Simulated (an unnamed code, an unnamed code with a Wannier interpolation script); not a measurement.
**FeS2 (Marcasite): quasiparticle bands by Wannier interpolation**

Wanted: quasiparticle gap and band widths of FeS2 (Marcasite) over the whole zone.

Main program and level: unnamed code; LDA, Wannier functions and G0W0, plane waves, PAW.

This is a report of a sequence of runs, with most program output left out.

The database entry behind the starting cell differs from later determinations by our own check (an axis about 0.6 % short against later determinations), so it need not match the best structure at ambient conditions.

In doubt: one-shot GW on d or f shells is unsure (step 4), so the values of those runs are not to be relied on.

## Step 1: Set-up

The structure is orthorhombic, space group Pnnm (No. 58). Conventional cell: a = 4.440 Å, b = 5.390 Å, c = 3.370 Å, α = 90.00°, β = 90.00°, γ = 90.00°. Nearest to Fe lie 6 S at 2.21 to 2.24 Å. Nearest to S lie 3 Fe at 2.21 to 2.24 Å and 1 S at 2.25 Å. Farther neighbours and most contacts between anions are not listed.

The cell and positions come from the Crystallography Open Database and are kept as given unless a step says otherwise. The default PAW set here is soft_2. Its files were made with PBE.

## Step 2: LDA bands

Levels along a band path, at the cheap level, show where the edges lie and whether the meshes to come will hold them.

This step: DFT, LDA, plane waves, PAW.

input.yaml

```yaml
crystal:
  lattice:
    - [4.44, 0.0, 0.0]
    - [0.0, 5.39, 0.0]
    - [0.0, 0.0, 3.37]
  atoms:
    - { symbol: Fe, position: [0.0, 0.0, 0.0] }
    - { symbol: Fe, position: [0.5, 0.5, 0.5] }
    - { symbol: S, position: [0.203, 0.375, 0.0] }
    - { symbol: S, position: [0.297, 0.875, 0.5] }
    - { symbol: S, position: [0.797, 0.625, 0.0] }
    - { symbol: S, position: [0.703, 0.125, 0.5] }
kpoints:
  mp_grid: { grid: [4, 4, 6] }
  band_path:
    path:
      - [[0.0, 0.0, 0.0], [0.5, 0.0, 0.0], [0.5, 0.5, 0.0], [0.0, 0.5, 0.0], [0.0, 0.0, 0.0], [0.0, 0.0, 0.5], [0.5, 0.0, 0.5], [0.5, 0.5, 0.5], [0.0, 0.5, 0.5], [0.0, 0.0, 0.5]]
      - [[0.5, 0.0, 0.0], [0.5, 0.0, 0.5]]
      - [[0.0, 0.5, 0.0], [0.0, 0.5, 0.5]]
      - [[0.5, 0.5, 0.0], [0.5, 0.5, 0.5]]
    npoints: 10
hamiltonian:
  xc: lda
scf:
  occupations: { method: fermi_dirac, width: 0.02 }
  n_extra_bands: 42
output:
  eigenvalues: true
  fatbands: true
  write_density: true
  write_potential: true
  elf: true
  volumetric_format: npy
```

The run is started by

```console
$ dft run input.yaml --threads 16 --pin off --max-ram 27648MiB --backend cpu --events-out ev --progress --plain --runs-dir out
```

Wall time 3.7 s (16 threads of Arm Neoverse V2, shared host); peak memory 0.92 GiB; 50 s of CPU time.

Numbers from this step:

```
filled bands         : 28
gap                  : 0.6898 eV
valence top at       : k = (0.400, 0.000, 0.000)
conduction bottom at : T
least direct gap     : 1.060 eV
```

The gap is indirect, with the least direct gap 0.37 eV higher.

Valence density in the ab plane at fractional z = 0.000, with atoms of Fe and S within 0.2 Å of it. It is the smooth field of the valence electrons, not physical close to the nuclei.

Values in e/Å³, 16 rows by 14 columns, each cell a mean:
```
19 10  2  0  0  0  0  0  0  0  0  1  4 13
 5  3  1  0  0  0  0  0  0  0  0  0  1  3
 1  0  0  0  0  0  0  0  0  0  0  1  1  1
 0  0  0  0  0  0  0  0  0  0  1  1  1  1
 0  0  0  0  0  0  0  0  0  1  1  1  1  1
 1  0  0  0  0  0  0  0  1  1  1  0  1  1
 1  0  0  0  0  0  0  0  1  1  1  1  1  1
 1  1  1  1  1  0  0  0  0  1  1  1  1  1
 1  1  1  1  1  1  0  0  0  0  0  1  1  1
 1  1  0  0  1  1  0  0  0  0  0  0  0  0
 1  1  1  1  1  1  0  0  0  0  0  0  0  0
 1  1  1  1  1  0  0  0  0  0  0  0  0  0
 1  1  1  1  0  0  0  0  0  0  0  0  0  0
 2  1  1  0  0  0  0  0  0  0  0  0  1  2
12  6  1  0  0  0  0  0  0  0  0  1  3  9
29 14  3  0  0  0  0  0  0  0  0  1  6 20
```
Columns run along a (4.4 Å), rows up along b (5.4 Å). Atoms in or near the plane, at fractional coordinates: Fe at (0.00, 0.00), S at (0.20, 0.38), S at (0.80, 0.62).

Electrostatic potential energy in the ab plane at fractional z = 0.000, with atoms of Fe and S within 0.2 Å of it. With pseudopotentials it is smooth inside the atoms' cores, unlike the true potential.

Values in eV, 16 rows by 14 columns, each cell a mean:
```
-38 -34 -13   9  14  16  16  16  16  16  13   2 -23 -37
-25 -15   1  12  15  16  16  16  16  15  13   8  -7 -22
  1   6  12  15  16  16  16  16  15  13  10   8   5   2
 11  13  15  16  16  16  16  15  12   4  -7 -12  -6   4
  8  14  15  16  16  16  16  14   7 -13 -26 -25 -25 -11
  5  12  14  15  15  16  15  13   3 -21 -24 -16 -25 -21
  5  10   9   9  11  14  14  13   5 -17 -26 -22 -27 -17
  6  -1 -11 -12  -3   8  13  14  10  -2 -16 -22 -16  -2
  1 -18 -27 -26 -22  -3  11  14  14  10   5   2   5   8
 -5 -26 -21 -18 -26 -12   9  14  15  15  14  13  13  10
 -1 -22 -25 -23 -26  -8  10  14  16  16  16  15  15  12
  7  -7 -19 -21 -13   4  12  15  16  16  16  16  15  13
  8   6   3   3   7  12  15  16  16  16  16  15  13  10
-15  -8   4  11  14  15  16  16  16  16  15  12   2 -10
-36 -29  -8  10  14  16  16  16  16  16  14   5 -17 -33
-38 -36 -18   8  14  16  16  16  16  15  13  -1 -27 -38
```
Columns run along a (4.4 Å; values clipped at the 3rd and 97th percentile), rows up along b (5.4 Å). Atoms in or near the plane, at fractional coordinates: Fe at (0.00, 0.00), S at (0.20, 0.38), S at (0.80, 0.62).

## Step 3: Wannier functions (Fe:3d S:3p) on 8×8×12

Localised functions give a small Hamiltonian that interpolates between mesh points at no cost.

This step: maximally localised Wannier functions, LDA, plane waves, PAW.

input.yaml, the sections that differ from step 2:

```yaml
kpoints:
  mp_grid: { grid: [4, 4, 6] }
scf:
  occupations: { method: fixed }
  n_extra_bands: 42
output:
  wannier:
    kmesh: [8, 8, 12]
    projections: [{ species: Fe, l: d, shell: 3 }, { species: S, l: p, shell: 3 }]
    minimise: true
    write_hr: true
    seedname: w
    conv_tol: 1.0e-07
    max_iter: 4000
    disentanglement:
      window: [4.54, 17.5]
      frozen_window: [4.54, 14.5]
      conv_tol: 1.0e-08
# crystal, hamiltonian: as in step 2
```

Wall time 15 s (16 threads); peak memory 2 GiB.

Numbers from this step:

```
gauge-invariant spread     : 29.57 Å²
diagonal spread            : 0.02214 Å²
off-diagonal spread        : 1.666 Å²
total spread               : 31.26 Å²
least projectability       : 0.5171
localisation steps         : 13
disentanglement steps      : 3
r.m.s. interpolation error : 1.55e-4 eV
r.m.s. error near the gap  : 1.31e-4 eV
```

Near the gap the model misses directly solved bands by 0.1 meV r.m.s. and by 2 meV at most in the window tested. This tests the starting bands, not the corrections carried with them.

Wannier functions, by row:

| function | x (Å) | y (Å) | z (Å) | spread (Å²) | nearest atom | distance (Å) |
| --- | --- | --- | --- | --- | --- | --- |
| 1 | 0 | 0 | 0 | 0.8 | Fe1 | 0 |
| 2 | 0 | 0 | 0 | 0.943 | Fe1 | 0 |
| 3 | 0 | 0 | 0 | 0.777 | Fe1 | 0 |
| 4 | 0 | 0 | 0 | 0.832 | Fe1 | 0 |
| 5 | 0 | 0 | 0 | 0.938 | Fe1 | 0 |
| 6 | 2.22 | 2.695 | 1.685 | 0.8 | Fe2 | 0 |
| 7 | 2.22 | 2.695 | 1.685 | 0.943 | Fe2 | 0 |
| 8 | 2.22 | 2.695 | 1.685 | 0.777 | Fe2 | 0 |
| 9 | 2.22 | 2.695 | 1.685 | 0.832 | Fe2 | 0 |
| 10 | 2.22 | 2.695 | 1.685 | 0.938 | Fe2 | 0 |
| 11 | 0.934 | 2.06 | 0 | 1.807 | S3 | 0.051 |
| 12 | 0.901 | 2.016 | 0 | 1.964 | S3 | 0.006 |
| 13 | 0.895 | 1.98 | 0 | 1.899 | S3 | 0.042 |
| 14 | 1.286 | 4.755 | 1.685 | 1.807 | S4 | 0.051 |
| 15 | 1.319 | 4.711 | 1.685 | 1.964 | S4 | 0.006 |
| 16 | 1.325 | 4.675 | 1.685 | 1.899 | S4 | 0.042 |
| 17 | 3.506 | 3.33 | 0 | 1.807 | S5 | 0.051 |
| 18 | 3.539 | 3.374 | 0 | 1.964 | S5 | 0.006 |
| 19 | 3.545 | 3.41 | 0 | 1.899 | S5 | 0.042 |
| 20 | 3.154 | 0.635 | 1.685 | 1.807 | S6 | 0.051 |
| 21 | 3.121 | 0.679 | 1.685 | 1.964 | S6 | 0.006 |
| 22 | 3.115 | 0.715 | 1.685 | 1.899 | S6 | 0.042 |

Frozen up to 1.99 eV; above it the model need not follow the bands. The electronic bands at the labelled points (eV, zero at the valence-band top):

| point | band 25 | band 26 | band 27 | band 28 | band 29 | band 30 | band 31 | band 32 |
| --- | --- | --- | --- | --- | --- | --- | --- | --- |
| Γ | -1.07 | -0.89 | -0.86 | -0.62 | 1.07 | 1.31 | 2.60 | 2.98 |
| halfway | -0.96 | -0.85 | -0.83 | -0.40 | 1.48 | 1.61 | 1.91 | 2.12 |
| X | -0.78 | -0.78 | -0.17 | -0.17 | 1.67 | 1.67 | 1.75 | 1.75 |
| halfway | -0.91 | -0.91 | -0.52 | -0.52 | 1.63 | 1.63 | 1.77 | 1.77 |
| S | -1.26 | -1.26 | -1.03 | -1.03 | 1.26 | 1.26 | 1.86 | 1.86 |
| halfway | -0.94 | -0.94 | -0.55 | -0.55 | 1.33 | 1.33 | 2.28 | 2.28 |
| Y | -0.94 | -0.94 | -0.40 | -0.40 | 1.02 | 1.02 | 2.34 | 2.34 |
| halfway | -1.07 | -0.84 | -0.69 | -0.57 | 0.99 | 1.14 | 2.54 | 2.70 |
| Γ | -1.07 | -0.89 | -0.86 | -0.62 | 1.07 | 1.31 | 2.60 | 2.98 |
| halfway | -1.09 | -1.06 | -0.23 | -0.10 | 1.47 | 1.52 | 1.53 | 2.35 |
| Z | -1.01 | -1.01 | -0.46 | -0.46 | 1.33 | 1.33 | 1.57 | 1.57 |
| halfway | -0.94 | -0.94 | -0.41 | -0.41 | 1.17 | 1.17 | 1.70 | 1.70 |
| U | -0.88 | -0.88 | -0.39 | -0.39 | 1.38 | 1.38 | 1.79 | 1.79 |
| halfway | -1.01 | -1.01 | -0.39 | -0.39 | 1.43 | 1.43 | 1.69 | 1.69 |
| R | -0.72 | -0.72 | -0.40 | -0.40 | 1.48 | 1.48 | 1.98 | 1.98 |
| halfway | -1.20 | -1.20 | -0.42 | -0.42 | 1.06 | 1.06 | 2.16 | 2.16 |
| T | -1.57 | -1.57 | -0.43 | -0.43 | 0.69 | 0.69 | 2.10 | 2.10 |
| halfway | -1.11 | -1.11 | -0.44 | -0.44 | 0.95 | 0.95 | 1.94 | 1.94 |
| Z | -1.01 | -1.01 | -0.46 | -0.46 | 1.33 | 1.33 | 1.57 | 1.57 |
| jump to X | -0.78 | -0.78 | -0.17 | -0.17 | 1.67 | 1.67 | 1.75 | 1.75 |
| halfway | -1.01 | -1.01 | -0.30 | -0.30 | 0.92 | 0.92 | 2.10 | 2.10 |
| U | -0.88 | -0.88 | -0.39 | -0.39 | 1.38 | 1.38 | 1.79 | 1.79 |
| jump to Y | -0.94 | -0.94 | -0.40 | -0.40 | 1.02 | 1.02 | 2.34 | 2.34 |
| halfway | -1.04 | -1.04 | -0.08 | -0.08 | 1.22 | 1.22 | 1.83 | 1.83 |
| T | -1.57 | -1.57 | -0.43 | -0.43 | 0.69 | 0.69 | 2.10 | 2.10 |
| jump to S | -1.26 | -1.26 | -1.03 | -1.03 | 1.26 | 1.26 | 1.86 | 1.86 |

The same for Kohn-Sham, solved directly:

| point | band 25 | band 26 | band 27 | band 28 | band 29 | band 30 | band 31 | band 32 |
| --- | --- | --- | --- | --- | --- | --- | --- | --- |
| Γ | -1.07 | -0.89 | -0.86 | -0.62 | 1.07 | 1.31 | 2.60 | 2.98 |
| X | -0.78 | -0.78 | -0.17 | -0.17 | 1.67 | 1.67 | 1.75 | 1.75 |
| S | -1.26 | -1.26 | -1.03 | -1.03 | 1.26 | 1.26 | 1.86 | 1.86 |
| Y | -0.94 | -0.94 | -0.40 | -0.40 | 1.02 | 1.02 | 2.34 | 2.34 |
| Γ | -1.07 | -0.89 | -0.86 | -0.62 | 1.07 | 1.31 | 2.60 | 2.98 |
| Z | -1.01 | -1.01 | -0.46 | -0.46 | 1.33 | 1.33 | 1.57 | 1.57 |
| U | -0.88 | -0.88 | -0.39 | -0.39 | 1.38 | 1.38 | 1.79 | 1.79 |
| R | -0.72 | -0.72 | -0.40 | -0.40 | 1.48 | 1.48 | 1.98 | 1.98 |
| T | -1.57 | -1.57 | -0.43 | -0.43 | 0.69 | 0.69 | 2.10 | 2.10 |
| Z | -1.01 | -1.01 | -0.46 | -0.46 | 1.33 | 1.33 | 1.57 | 1.57 |
| X | -0.78 | -0.78 | -0.17 | -0.17 | 1.67 | 1.67 | 1.75 | 1.75 |
| U | -0.88 | -0.88 | -0.39 | -0.39 | 1.38 | 1.38 | 1.79 | 1.79 |
| Y | -0.94 | -0.94 | -0.40 | -0.40 | 1.02 | 1.02 | 2.34 | 2.34 |
| T | -1.57 | -1.57 | -0.43 | -0.43 | 0.69 | 0.69 | 2.10 | 2.10 |

## Step 4: G0W0 at every point of the mesh: 4×4×6 mesh, 336 empty bands, screening to 150 eV

Now the one-shot GW correction: screening in the RPA, then the self-energy of the levels asked for.

This step: G0W0 on LDA, plane waves, PAW.

input.yaml, the sections that differ from step 3:

```yaml
scf:
  occupations: { method: fixed }
gw:
  n_empty_bands: 336
  ecut_chi: 150.0
  qp_bands: [v16, c4]
  screening: { model: contour_deformation }
# crystal, kpoints, hamiltonian: as in step 3
# output: removed
```

The job ended after 11 min (16 threads; peak memory 3.6 GiB).

This step gave:

```
bands summed                                 : 364
RPA ε∞ on this mesh (eigenvalues)            : 19.68, 21.41, 22.28
plane waves in the screening matrix          : 345
q-points in the mesh                         : 96
G0W0 gap on the mesh                         : 0.6936 eV
k of the valence top                         : 0, 0, 0.3333
k of the conduction bottom                   : 0, 0, 0
starting gap on the mesh                     : 0.7828 eV
Z at the valence top                         : 0.6494
Z at the conduction bottom                   : 0.7511
least direct G0W0 gap on the computed points : 1.068 eV
```

The gap on the mesh goes from 0.78 eV to 0.69 eV, a correction of −0.09 eV, though a band edge has moved to another state. The start differs from the 0.69 eV found before because this mesh misses an edge.

## Step 5: Interpolating the corrections

A script adds the corrections, carried to the Wannier functions and back, to the LDA levels, along the path and on a 13×9×18 mesh.

* G0W0 gap over the zone: 0.6652 eV
* conduction bottom at: Γ
* starting gap over the zone: 0.6892 eV
* least direct G0W0 gap: 1.068 eV
* G0W0 gap on the mesh: 0.6936 eV
* valence width, start: 7.819 eV
* valence width, G0W0: 8.563 eV
* gap by a rigid shift: 0.6000 eV

Levels solved directly plus the interpolated quasiparticle correction. Limits: finite bands, cutoff and mesh; no spin polarisation; d states lean on the start. Quasiparticle bands along the path, in eV, zero at the valence-band top of each set:

| point | band 25 | band 26 | band 27 | band 28 | band 29 | band 30 |
| --- | --- | --- | --- | --- | --- | --- |
| Γ | -0.93 | -0.64 | -0.60 | -0.37 | 0.70 | 1.69 |
| halfway | -0.81 | -0.77 | -0.63 | -0.57 | 1.45 | 1.68 |
| X | -0.63 | -0.63 | -0.23 | -0.23 | 1.63 | 1.63 |
| halfway | -0.83 | -0.83 | -0.57 | -0.57 | 1.77 | 1.77 |
| S | -1.08 | -1.08 | -0.77 | -0.77 | 1.60 | 1.60 |
| halfway | -0.91 | -0.91 | -0.47 | -0.47 | 1.56 | 1.56 |
| Y | -0.91 | -0.91 | -0.28 | -0.28 | 1.15 | 1.15 |
| halfway | -0.96 | -0.71 | -0.61 | -0.47 | 0.79 | 1.48 |
| Γ | -0.93 | -0.64 | -0.60 | -0.37 | 0.70 | 1.69 |
| halfway | -0.89 | -0.85 | -0.08 | -0.06 | 1.59 | 1.73 |
| Z | -0.86 | -0.86 | -0.24 | -0.24 | 1.68 | 1.68 |
| halfway | -0.74 | -0.74 | -0.19 | -0.19 | 1.51 | 1.51 |
| U | -0.65 | -0.65 | -0.17 | -0.17 | 1.47 | 1.47 |
| halfway | -0.82 | -0.82 | -0.17 | -0.17 | 1.48 | 1.48 |
| R | -0.60 | -0.60 | -0.18 | -0.18 | 1.36 | 1.36 |
| halfway | -1.14 | -1.14 | -0.20 | -0.20 | 1.42 | 1.42 |
| T | -1.44 | -1.44 | -0.20 | -0.20 | 1.20 | 1.20 |
| halfway | -0.99 | -0.99 | -0.22 | -0.22 | 1.36 | 1.36 |
| Z | -0.86 | -0.86 | -0.24 | -0.24 | 1.68 | 1.68 |
| jump to X | -0.63 | -0.63 | -0.23 | -0.23 | 1.63 | 1.63 |
| halfway | -0.77 | -0.77 | -0.23 | -0.23 | 1.23 | 1.23 |
| U | -0.65 | -0.65 | -0.17 | -0.17 | 1.47 | 1.47 |
| jump to Y | -0.91 | -0.91 | -0.28 | -0.28 | 1.15 | 1.15 |
| halfway | -0.90 | -0.90 | 0.00 | 0.00 | 1.48 | 1.48 |
| T | -1.44 | -1.44 | -0.20 | -0.20 | 1.20 | 1.20 |
| jump to S | -1.08 | -1.08 | -0.77 | -0.77 | 1.60 | 1.60 |

The same for LDA:

| point | band 25 | band 26 | band 27 | band 28 | band 29 | band 30 |
| --- | --- | --- | --- | --- | --- | --- |
| Γ | -1.07 | -0.89 | -0.86 | -0.62 | 1.07 | 1.31 |
| X | -0.78 | -0.78 | -0.17 | -0.17 | 1.67 | 1.67 |
| S | -1.26 | -1.26 | -1.03 | -1.03 | 1.26 | 1.26 |
| Y | -0.94 | -0.94 | -0.40 | -0.40 | 1.02 | 1.02 |
| Γ | -1.07 | -0.89 | -0.86 | -0.62 | 1.07 | 1.31 |
| Z | -1.01 | -1.01 | -0.46 | -0.46 | 1.33 | 1.33 |
| U | -0.88 | -0.88 | -0.39 | -0.39 | 1.38 | 1.38 |
| R | -0.72 | -0.72 | -0.40 | -0.40 | 1.48 | 1.48 |
| T | -1.57 | -1.57 | -0.43 | -0.43 | 0.69 | 0.69 |
| Z | -1.01 | -1.01 | -0.46 | -0.46 | 1.33 | 1.33 |
| X | -0.78 | -0.78 | -0.17 | -0.17 | 1.67 | 1.67 |
| U | -0.88 | -0.88 | -0.39 | -0.39 | 1.38 | 1.38 |
| Y | -0.94 | -0.94 | -0.40 | -0.40 | 1.02 | 1.02 |
| T | -1.57 | -1.57 | -0.43 | -0.43 | 0.69 | 0.69 |

Corrections by starting level (eV, on the run's own energy scale, so only their differences matter):

| start | correction |
| --- | --- |
| -7.71 | −0.10 |
| -6.89 | −0.12 |
| -5.76 | −0.06 |
| -4.94 | +0.01 |
| -4.39 | +0.10 |
| -3.77 | +0.40 |
| -3.27 | −0.02 |
| -2.62 | +0.16 |
| -1.46 | +0.64 |
| -1.08 | +0.62 |
| -0.85 | +0.62 |
| -0.32 | +0.81 |
| -0.04 | +0.73 |
| 1.04 | +1.00 |
| 1.42 | +0.88 |
| 1.89 | +0.71 |
| 2.69 | +0.28 |

## Step 6: Summary of results

| Item | Value |
| --- | --- |
| LDA gap | 0.69 eV |
| G0W0 gap over the zone | 0.67 eV, indirect |
| least direct G0W0 gap, in the model | 1.07 eV |
| GW settings | 4×4×6 mesh, 336 empty bands, screening to 150 eV |
| known limits | not at the basis limit; no spin polarisation; d states lean on the start; coarse k mesh |

What this shows: The Wannier model follows the LDA bands to under 1 meV r.m.s. near the gap. The G0W0 gap over the zone is 0.67 eV, indirect, from k = (0.000, 0.426, 0.263) to Γ; on the mesh alone it is 0.69 eV, and a rigid shift of the LDA bands would give 0.60 eV. The valence width in the model goes from 7.82 eV to 8.56 eV. Bands and cutoff are finite, so the gap is not at the basis limit. The miss can reach some tenths of an eV and take either sign; the mesh is an error of its own. Above the frozen window of the model the interpolated levels need not meet the computed ones, even at points of the mesh. The 4×4×6 mesh is coarse for this cell (its supercell is 18 Å along the shortest edge). The RPA ε∞ on it, from the LDA start, is 19.68, 21.41 and 22.28; such meshes misread the long-range screening, most where the gap is narrow. The runs have no spin polarisation. For a closed low-spin shell that is the natural state; where a d or f shell is open it is a constraint, and the gap is then not the crystal's own. With d states at the gap, one-shot GW leans hard on its start.

[Paths, hosts, dates, memory and timing lines, banners, echoed tables and standing remarks are left out of the program output.]

[Logs are printed without paths, hosts, clocks, repeated set-up lines and the standing remarks that a program may print on its own settings, such as how far it seeks lower states.]

[Runs of the session that timed out or met a known fault of the program may be left out.]

[Hosts, paths, dates, database ids (printed as entryN), source tags and the programs' standing remarks are cut or masked in the printed files.]
